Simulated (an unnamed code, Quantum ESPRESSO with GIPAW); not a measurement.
# From a shielding tensor to span, skew and asymmetry: 27Al in AlH3

A GIPAW calculation (PBE, plane-wave PAW, Quantum ESPRESSO with GIPAW in a patched development version; no macroscopic shape term) gives this shielding tensor, in ppm and Cartesian axes, for one Al site of AlH3 (atom 1; AlH6; site symmetry -3):

```
    569.87      -12.70        0.00
     12.70      569.87        0.00
      0.00        0.00      538.82
```

The cell is the R-3c form of a database entry, atoms relaxed, static and at 0 K.

**Task.** Find the isotropic shielding, the principal values, span and skew, and the reduced anisotropy and asymmetry.

1. The isotropic value is a third of the trace: (569.87 + 569.87 + 538.82) / 3 = 559.5 ppm.

2. Line positions depend to first order on the symmetric part alone, (σ + σᵀ)/2. The antisymmetric part, at most 12.7 ppm here, drops out. Less the isotropic value, the symmetric part is

```
     10.35        0.00        0.00
      0.00       10.35        0.00
      0.00        0.00      -20.70
```

3. For this traceless matrix D, let p = tr(D²)/6 = 107.1 and q = det(D)/2 = -1109. With φ = arccos(q / p^(3/2)) / 3 = 60.00°, the eigenvalues are 2√p cos(φ + 120°·m): 10.4, 10.4 and -20.7. So σ11 = 538.8, σ22 = 569.9 and σ33 = 569.9 ppm.

4. Span Ω = σ33 − σ11 = 31.0 ppm. Skew κ = 3(σ_iso − σ22)/Ω = -1.00.

5. In the Haeberlen order, zz is the value farthest from σ_iso (538.8), yy the nearest (569.9). The reduced anisotropy is σ_zz − σ_iso = -20.7 ppm and η = (σ_yy − σ_xx)/(σ_zz − σ_iso) = 0.00. η = 0 and κ = ±1 follow from the axis through the site.

6. From the shielding alone, a static powder pattern of a rigid site is 31.0 ppm wide, with its peak 0.0 ppm from the most shielded edge; the quadrupolar coupling of this nucleus reshapes it and can swamp it.

Wall times in the study that this comes from, which may hold more runs than are used here (PBE+D3(BJ), AlH3, 8 atoms, k-mesh 6×6×6, cutoff 55 Ry), all on 4 MPI ranks of Arm Neoverse V2, shared host:

| program | run | wall time |
| --- | --- | --- |
| Quantum ESPRESSO's pw.x | SCF | 11 s |
| Quantum ESPRESSO's gipaw.x | NMR shieldings | 68 s |

Each time is that of one step. Some steps read the files of earlier runs, which need not all be listed here.

[Banner, clock, file and message-heading lines were taken out of the pw.x and gipaw.x logs.]

[Logs are printed without paths, hosts, clocks, repeated set-up lines and the standing remarks that a program may print on its own settings, such as how far it seeks lower states.]

[Hosts, paths, dates, database ids (printed as entryN), source tags and the programs' standing remarks are cut or masked in the printed files.]

[This study's Quantum ESPRESSO runs used a patched development version (8.0dev).]
